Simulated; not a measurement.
# BaS: accuracy against cost in an optics calculation

Which mesh, basis and number of bands does the spectrum of BaS need?

Program: an electronic-structure code. Level of theory: DFT, PBE, plane-wave PAW, default files, scalar-relativistic, independent-particle optical response without local fields. Results are calculated unless marked as measured.

## (1) Set-up

The structure is cubic, space group Fm-3m (No. 225). Conventional cell: a = 6.388 Å, b = 6.388 Å, c = 6.388 Å, α = 90.00°, β = 90.00°, γ = 90.00°. Nearest to Ba lie 6 S at 3.19 Å. Nearest to S lie 6 Ba at 3.19 Å. Farther neighbours and most contacts between anions are not listed.

Coordinates:

```cif
data_structure
_symmetry_space_group_name_H-M 'P 1'
_symmetry_Int_Tables_number 1
_cell_length_a 4.5166
_cell_length_b 4.5166
_cell_length_c 4.5166
_cell_angle_alpha 60.000
_cell_angle_beta 60.000
_cell_angle_gamma 60.000
_cell_volume 65.15
loop_
_atom_site_label
_atom_site_type_symbol
_atom_site_fract_x
_atom_site_fract_y
_atom_site_fract_z
_atom_site_occupancy
Ba1 Ba 0.00000 0.00000 0.00000 1
S2 S 0.50000 0.50000 0.50000 1
```

## (2) Ground state and bands

First the ground state: is it a metal or has it a gap?

Input file input.yaml:

```yaml
crystal:
  lattice:
    - [0.0, 3.19375, 3.19375]
    - [3.19375, 0.0, 3.19375]
    - [3.19375, 3.19375, 0.0]
  atoms:
    - { symbol: Ba, position: [0.0, 0.0, 0.0] }
    - { symbol: S, position: [0.5, 0.5, 0.5] }
kpoints:
  mp_grid: { grid: [6, 6, 6] }
  band_path:
    path:
      - [[0.0, 0.0, 0.0], [0.5, 0.0, 0.5], [0.5, 0.25, 0.75], [0.375, 0.375, 0.75], [0.0, 0.0, 0.0], [0.5, 0.5, 0.5], [0.625, 0.25, 0.625], [0.5, 0.25, 0.75], [0.5, 0.5, 0.5], [0.375, 0.375, 0.75]]
      - [[0.625, 0.25, 0.625], [0.5, 0.0, 0.5]]
    npoints: 5
scf:
  occupations: { method: fermi_dirac, width: 0.05 }
  n_extra_bands: 6
hamiltonian:
  xc: pbe
  pseudopotentials: { kind: paw }
output:
  forces: true
  stress: true
  populations: true
  write_bands: true
```

Launch:

```console
$ dft run input.yaml --threads 4 --pin off --max-ram 8192MiB --backend cpu --events-out ev --progress --plain --runs-dir out
```

The log of the run:

```text
[...]
Crystal: 2 atoms, lattice volume = 65.153 Å³
Basis set: ecut = 420 eV, 1243 PW (Γ), exchange–correlation on 64×64×64 points (8 copies of the dense FFT grid, shifted against one another)
Bands: 14, of which v1, the nominal top of the filled ones, is band 8 counted from 1 (7 counted from 0)
[...]
Space group: Fm-3m (ITA 225), of the structure as read, at distance tolerance 4.0e-5 Å
k-points: 16 of 216
[...]
preconditioner: auto → none  [insulator: Δε(μ)=2.178 eV  Ē_g=12.662 eV  σ=0.050 eV  W_gap=1.00  n_scr=14 (ndim 8)  ℏωp=17.2 eV  f_vac=0.000  D(μ)=0.00/eV (n_scr^D=0)  ε∞_Penn≈2.8]
[...]
SCF 1 converged in 6 iterations: F = -6855.860788 eV  dr2 = 5.06e-10
[...]
SCF converged after 6 iterations
Free energy (F): -6855.860788 eV
[...]
Fermi energy:    6.912065 eV
[...]
```

Wall time 1.1 s (4 threads of Arm Neoverse V2, shared host); peak memory 0.33 GiB.

There is a gap, 2.21 eV on the path, so no carriers' term is needed. The cell is left with a pressure of 0.8 GPa, as it stands unrelaxed at this level.

## (3) Spectrum

The spectrum is a sum over vertical transitions between filled and empty bands at the fixed density, so many empty bands are needed.

input.yaml, the sections that differ from step 2:

```yaml
kpoints:
  mp_grid: { grid: [6, 6, 6] }
scf:
  occupations: { method: fixed }
output:
  optics:
    e_range: [0, 15]
    de: 0.05
    sigma: 0.15
    nscf_kmesh: { grid: [10, 10, 10] }
    bands: { spectra_wanted_up_to: 15 }
# crystal, hamiltonian: as in step 2
```

The log of the run:

```text
[...]
Crystal: 2 atoms, lattice volume = 65.153 Å³
Basis set: ecut = 420 eV, 1243 PW (Γ)
Bands: 12, of which v1, the nominal top of the filled ones, is band 8 counted from 1 (7 counted from 0)
[...]
k-points: 16 of 216
[...]
SCF 1 converged in 8 iterations: F = -6855.860812 eV  dr2 = 3.16e-12
[...]
SCF converged after 8 iterations
Free energy (F): -6855.860812 eV
[...]
Fermi energy:    5.790555 eV
[...]
(head of the table of spectra)
# eps_inf(xx yy zz) = 5.223748 5.223748 5.223748
# eps_inf_bands = all
# eps_inf_summed_bands(xx yy zz) = 5.201703 5.201703 5.201703
# eps_inf_completed(xx yy zz) = 5.223748 5.223748 5.223748
# k_sum = mesh_cells
# eps2_relative_error = 0.0041
# eps_inf_relative_error = 0.0038
# f_sum_n_eff(xx yy zz) = 14.464809 14.464809 14.464809 of n_electrons = 16.000000
# f_sum_n_eff_momentum_only(xx yy zz) = 14.759698 14.759698 14.759698
# n_bands = 30
# n_bands_set_by = photon_energy
# valid_up_to_ev = 16.753361
# evaluated_top_ev = 46.450000
# all_electron_strengths = true
# band_completion = completed
# lanczos_steps = 8
# wanted_up_to_ev = 15.000000
# change_inside_cells = 0.0002 (estimated)
```

Elapsed: 5.8 s, on 4 threads; peak memory 0.67 GiB; 21 s of CPU time.

Im ε, any direction against photon energy; read off at these points:

| photon energy (eV) | Im ε, any direction |
| --- | --- |
| 1.50 | 0 |
| 2.00 | 8.6e-4 |
| 2.50 | 1.29 |
| 3.00 | 2.02 |
| 3.50 | 2.28 |
| 4.00 | 3.32 |
| 4.50 | 3.70 |
| 5.00 | 4.98 |
| 5.50 | 6.59 |
| 5.85 | 7.76 |
| 6.00 | 7.62 |
| 6.50 | 7.57 |
| 6.65 | 8.35 |
| 7.00 | 6.49 |
| 7.50 | 5.84 |
| 8.00 | 3.59 |
| 8.50 | 2.46 |
| 9.00 | 2.01 |
| 9.50 | 2.03 |
| 10.00 | 1.24 |
| 10.50 | 0.765 |
| 11.00 | 0.527 |
| 11.50 | 0.478 |
| 12.00 | 0.453 |
| 12.50 | 1.66 |
| 13.00 | 1.34 |
| 13.50 | 1.38 |
| 14.00 | 1.72 |
| 14.50 | 2.17 |
| 15.00 | 2.06 |

The Im ε, any direction has its highest peak at 6.65 eV. 

## (4) K-mesh of the sum at mesh points

A plain sum over mesh points converges slowly, because sharp features of the joint density of states are sampled at few places.

input.yaml, as its differences from that of step 3:

```diff
@@ -20,3 +20,4 @@
     sigma: 0.15
-    nscf_kmesh: { grid: [10, 10, 10] }
+    nscf_kmesh: { grid: [4, 4, 4] }
+    kdotp_interpolation: "off"
     bands: { spectra_wanted_up_to: 15 }
```

The other runs of the series differ from it in this setting alone.

| k-mesh of the sum at mesh points | electronic dielectric constant ε∞, mean over x, y and z (by symmetry where fewer were run) | against the last (%) | curve against the last (%) | time | memory (GiB) |
| --- | --- | --- | --- | --- | --- |
| 4×4×4 | 5.468 | +4.66 | 35.2 | 1.2 s | 0.3 |
| 5×5×5 | 5.303 | +1.52 | 30.7 | 1.4 s | 0.3 |
| 7×7×7 | 5.234 | +0.19 | 21.1 | 1.8 s | 0.32 |
| 9×9×9 | 5.225 | +0.02 | 10.1 | 2.3 s | 0.35 |
| 12×12×12 | 5.224 | +0.00 | 6.7 | 3.5 s | 0.41 |
| 16×16×16 | 5.224 | +0.00 | 0.0 | 6.2 s | 0.54 |

The curve's departure is the area between Im ε of a run and of the last, over the area under the last, as far as both reach. Times are for 4 threads of Arm Neoverse V2, shared host.

The Im ε has structure finer than the step of the table below, so its rows give means over 0.5 eV, whole bins alone (the curve runs from 0 to 15 eV). Peaks (eV: height): 4×4×4 3.00: 5.34, 4.05: 9.14, 4.90: 11.0, 5.45: 9.74, 6.15: 7.49, 6.60: 8.18, 7.70: 7.83; 9×9×9 3.25: 2.79, 5.55: 7.30, 6.10: 9.02, 6.80: 8.96, 7.40: 6.45, 14.55: 2.67; 16×16×16 6.10: 8.07, 6.65: 8.53.

The runs together. Table of Im ε by photon energy; means over each step:

| photon energy (eV) | 4×4×4 | 9×9×9 | 16×16×16 |
| --- | --- | --- | --- |
| 1.5 | 0 | 0 | 0 |
| 2.0 | 0.666 | 0.0685 | 0.0288 |
| 2.5 | 1.67 | 1.07 | 1.16 |
| 3.0 | 2.83 | 2.10 | 1.99 |
| 3.5 | 1.02 | 2.29 | 2.34 |
| 4.0 | 5.35 | 3.30 | 3.30 |
| 4.5 | 2.06 | 3.48 | 3.68 |
| 5.0 | 6.43 | 5.32 | 4.94 |
| 5.5 | 7.32 | 6.56 | 6.70 |
| 6.0 | 6.63 | 7.62 | 7.61 |
| 6.5 | 6.87 | 7.39 | 7.56 |
| 7.0 | 4.96 | 6.40 | 6.50 |
| 7.5 | 6.95 | 5.69 | 5.43 |
| 8.0 | 4.23 | 3.61 | 3.60 |
| 8.5 | 2.15 | 2.37 | 2.50 |
| 9.0 | 3.20 | 2.41 | 2.24 |
| 9.5 | 1.67 | 1.89 | 2.02 |
| 10.0 | 0.637 | 1.29 | 1.26 |
| 10.5 | 0.720 | 0.838 | 0.830 |
| 11.0 | 0.579 | 0.516 | 0.534 |
| 11.5 | 0.384 | 0.450 | 0.431 |
| 12.0 | 0.597 | 0.504 | 0.529 |
| 12.5 | 1.50 | 1.50 | 1.49 |
| 13.0 | 1.61 | 1.38 | 1.33 |
| 13.5 | 1.60 | 1.32 | 1.36 |
| 14.0 | 1.37 | 1.73 | 1.74 |
| 14.5 | 2.21 | 2.21 | 2.12 |

From 7×7×7 on, the result stays within 1 % of the last run, at 28 % of its time. The curve still moves by 7 % between the last two runs.

## (5) K-mesh with k·p interpolation

Interpolation inside the mesh's cells should converge on much coarser meshes.

input.yaml, as its differences from that of step 4:

```diff
@@ -21,3 +21,2 @@
     nscf_kmesh: { grid: [4, 4, 4] }
-    kdotp_interpolation: "off"
     bands: { spectra_wanted_up_to: 15 }
```

The other runs of the series differ from it in this setting alone.

| k-mesh with k·p interpolation | electronic dielectric constant ε∞, mean over x, y and z (by symmetry where fewer were run) | against the last (%) | main peak (eV) | curve against the last (%) | time | memory (GiB) |
| --- | --- | --- | --- | --- | --- | --- |
| 4×4×4 | 5.224 | -0.01 | 6.65 | 0.4 | 2.4 s | 0.46 |
| 6×6×6 | 5.224 | -0.01 | 6.66 | 0.1 | 3.2 s | 0.53 |
| 8×8×8 | 5.224 | -0.00 | 6.66 | 0.1 | 5 s | 0.58 |
| 10×10×10 | 5.224 | -0.00 | 6.66 | 0.3 | 5.8 s | 0.67 |
| 14×14×14 | 5.224 | +0.00 | 6.66 | 0.0 | 10 s | 0.94 |

Times are for 4 threads of Arm Neoverse V2, shared host.

The runs together. Im ε against photon energy; read off at these points:

| photon energy (eV) | 4×4×4 | 8×8×8 | 14×14×14 |
| --- | --- | --- | --- |
| 1.50 | 0 | 0 | 0 |
| 2.00 | 8.4e-4 | 9.3e-4 | 9.0e-4 |
| 2.50 | 1.29 | 1.29 | 1.29 |
| 3.00 | 2.01 | 2.02 | 2.02 |
| 3.50 | 2.28 | 2.28 | 2.28 |
| 4.00 | 3.33 | 3.33 | 3.32 |
| 4.50 | 3.70 | 3.70 | 3.70 |
| 5.00 | 4.98 | 4.98 | 4.99 |
| 5.50 | 6.57 | 6.59 | 6.59 |
| 5.85 | 7.77 | 7.76 | 7.76 |
| 6.00 | 7.62 | 7.61 | 7.60 |
| 6.50 | 7.63 | 7.55 | 7.54 |
| 6.65 | 8.35 | 8.36 | 8.38 |
| 7.00 | 6.50 | 6.49 | 6.47 |
| 7.50 | 5.84 | 5.82 | 5.81 |
| 8.00 | 3.55 | 3.58 | 3.57 |
| 8.50 | 2.47 | 2.45 | 2.45 |
| 9.00 | 2.02 | 2.03 | 2.03 |
| 9.50 | 2.02 | 2.05 | 2.04 |
| 10.00 | 1.23 | 1.23 | 1.23 |
| 10.50 | 0.771 | 0.760 | 0.759 |
| 11.00 | 0.531 | 0.529 | 0.530 |
| 11.50 | 0.477 | 0.480 | 0.480 |
| 12.00 | 0.453 | 0.452 | 0.453 |
| 12.50 | 1.66 | 1.66 | 1.66 |
| 13.00 | 1.34 | 1.35 | 1.34 |
| 13.50 | 1.38 | 1.38 | 1.38 |
| 14.00 | 1.72 | 1.72 | 1.72 |
| 14.50 | 2.16 | 2.17 | 2.17 |
| 15.00 | 2.05 | 2.06 | 2.06 |

Even the cheapest run, 4×4×4, lies within 1 % of the last. The whole curve is within 5 % from 4×4×4 on.

## (6) Number of bands

Each empty band adds transitions at higher energy and a little to the static response.

input.yaml, as its differences from that of step 5:

```diff
@@ -20,3 +20,3 @@
     sigma: 0.15
-    nscf_kmesh: { grid: [4, 4, 4] }
-    bands: { spectra_wanted_up_to: 15 }
+    nscf_kmesh: { grid: [10, 10, 10] }
+    bands: { spectra_wanted_up_to: 6 }
```

The other runs of the series differ from it in this setting alone.

| number of bands | ε∞ from the summed bands alone | against the last (%) | time | memory (GiB) |
| --- | --- | --- | --- | --- |
| 17 bands | 4.927 | -5.63 | 4.5 s | 0.5 |
| 23 bands | 5.062 | -3.03 | 5.9 s | 0.59 |
| 30 bands | 5.202 | -0.36 | 5.8 s | 0.67 |
| 51 bands | 5.218 | -0.05 | 7.2 s | 0.79 |
| 71 bands | 5.22 | +0.00 | 8 s | 0.9 |

Times are for 4 threads of Arm Neoverse V2, shared host.

The runs together. Table of Im ε by photon energy; read off at these points:

| photon energy (eV) | 17 bands | 30 bands = 71 bands |
| --- | --- | --- |
| 1.8 | 0 | 0 |
| 2.0 | 8.9e-4 | 8.6e-4 |
| 2.2 | 0.107 | 0.105 |
| 2.4 | 0.871 | 0.867 |
| 2.6 | 1.57 | 1.56 |
| 2.8 | 1.86 | 1.86 |
| 3.0 | 2.02 | 2.02 |
| 3.2 | 2.14 | 2.13 |
| 3.4 | 2.23 | 2.23 |
| 3.6 | 2.37 | 2.38 |
| 3.8 | 2.82 | 2.82 |
| 4.0 | 3.32 | 3.32 |
| 4.2 | 3.45 | 3.45 |
| 4.4 | 3.60 | 3.60 |
| 4.6 | 3.81 | 3.81 |
| 4.8 | 4.16 | 4.16 |
| 5.0 | 4.98 | 4.98 |
| 5.2 | 5.75 | 5.75 |
| 5.4 | 6.30 | 6.31 |
| 5.6 | 6.92 | 6.93 |
| 5.8 | 7.68 | 7.69 |
| 6.0 | 7.62 | 7.62 |

From 30 bands on, the result stays within 1 % of the last run, at 72 % of its time. With the program's estimate for the higher bands added, the runs give 5.218 to 5.225, so the estimate removes most of this error.

## (7) Basis size

The basis has to describe filled and empty states alike.

input.yaml, as its differences from that of step 6:

```diff
@@ -15,2 +15,4 @@
   pseudopotentials: { kind: paw }
+basis:
+  ecutwfc: 230.0
 output:
@@ -21,2 +23,2 @@
     nscf_kmesh: { grid: [10, 10, 10] }
-    bands: { spectra_wanted_up_to: 6 }
+    bands: { spectra_wanted_up_to: 15 }
```

The other runs of the series differ from it in this setting alone.

| basis size | electronic dielectric constant ε∞, mean over x, y and z (by symmetry where fewer were run) | against the last (%) | main peak (eV) | curve against the last (%) | time | memory (GiB) |
| --- | --- | --- | --- | --- | --- | --- |
| 230 eV | 5.215 | -0.16 | 6.69 | 7.6 | 3 s | 0.61 |
| 290 eV | 5.22 | -0.08 | 6.66 | 1.2 | 3.9 s | 0.63 |
| 360 eV | 5.223 | -0.01 | 6.66 | 0.1 | 4.7 s | 0.65 |
| 420 eV | 5.224 | -0.00 | 6.66 | 0.0 | 5.8 s | 0.67 |
| 520 eV | 5.224 | -0.00 | 6.66 | 0.0 | 7.1 s | 0.72 |
| 670 eV | 5.224 | +0.00 | 6.66 | 0.0 | 9.5 s | 0.8 |

Times are for 4 threads of Arm Neoverse V2, shared host.

Even the cheapest run, 230 eV, lies within 1 % of the last. The whole curve is within 5 % from 290 eV on.

## (8) K-mesh of the static perturbation run

This series holds local fields and the functional's kernel, unlike the sums above. Perturbation theory needs no empty bands, but the field response converges with the mesh more slowly than the energy.

input.yaml, the sections that differ from step 7:

```yaml
kpoints:
  mp_grid: { grid: [4, 4, 4] }
dielectric:
  field_mesh: kpoints
# crystal, scf, hamiltonian: as in step 7
# basis: removed
# output: removed
```

The other runs of the series differ from it in this setting alone.

| k-mesh of the static perturbation run | electronic dielectric constant ε∞, mean over x, y and z (by symmetry where fewer were run) | against the last (%) | time | memory (GiB) |
| --- | --- | --- | --- | --- |
| 4×4×4 | 4.681 | -2.19 | 1 s | 0.35 |
| 5×5×5 | 4.746 | -0.83 | 1.3 s | 0.36 |
| 6×6×6 | 4.772 | -0.30 | 1.8 s | 0.4 |
| 8×8×8 | 4.786 | +0.00 | 3.1 s | 0.47 |

Times are for 4 threads of Arm Neoverse V2, shared host.

From 5×5×5 on, the result stays within 1 % of the last run, at 41 % of its time.

## (9) Results

```
k-mesh of the sum at mesh points      : 7×7×7 (5.234, 1.8 s)
k-mesh with k·p interpolation         : 4×4×4 (5.224, 2.4 s)
number of bands                       : 30 bands (5.202, 5.8 s)
basis size                            : 230 eV (5.215, 3 s)
k-mesh of the static perturbation run : 5×5×5 (4.746, 1.3 s)
```

What this shows: Settings that hold the static response within 1 %: number of bands (summed bands alone): 30 bands; k-mesh of the sum at mesh points: 7×7×7; k-mesh of the static perturbation run: 5×5×5; basis size: 230 eV; k-mesh with k·p interpolation: 4×4×4. The static response is most sensitive to the number of bands (summed bands alone), where the cheapest run is off by 5.6 %. For the whole curve within 5 %: k-mesh with k·p interpolation: 4×4×4; basis size: 290 eV. Converging each setting alone doesn't prove that they hold together. Convergence concerns the numerics only. In the base spectrum excitons and phonon-assisted transitions are missing, and so are local fields; PBE gaps are as a rule too small, which pulls the onset down and ε∞ up. In the base run ε includes the program's bounded estimate of what the bands above those summed add. Spin-orbit coupling is left out although heavy atoms are present.

[Logs are printed without paths, hosts, clocks, repeated set-up lines and the standing remarks that a program may print on its own settings, such as how far it seeks lower states.]

[Hosts, paths, dates, database ids (printed as entryN), source tags and the programs' standing remarks are cut or masked in the printed files.]
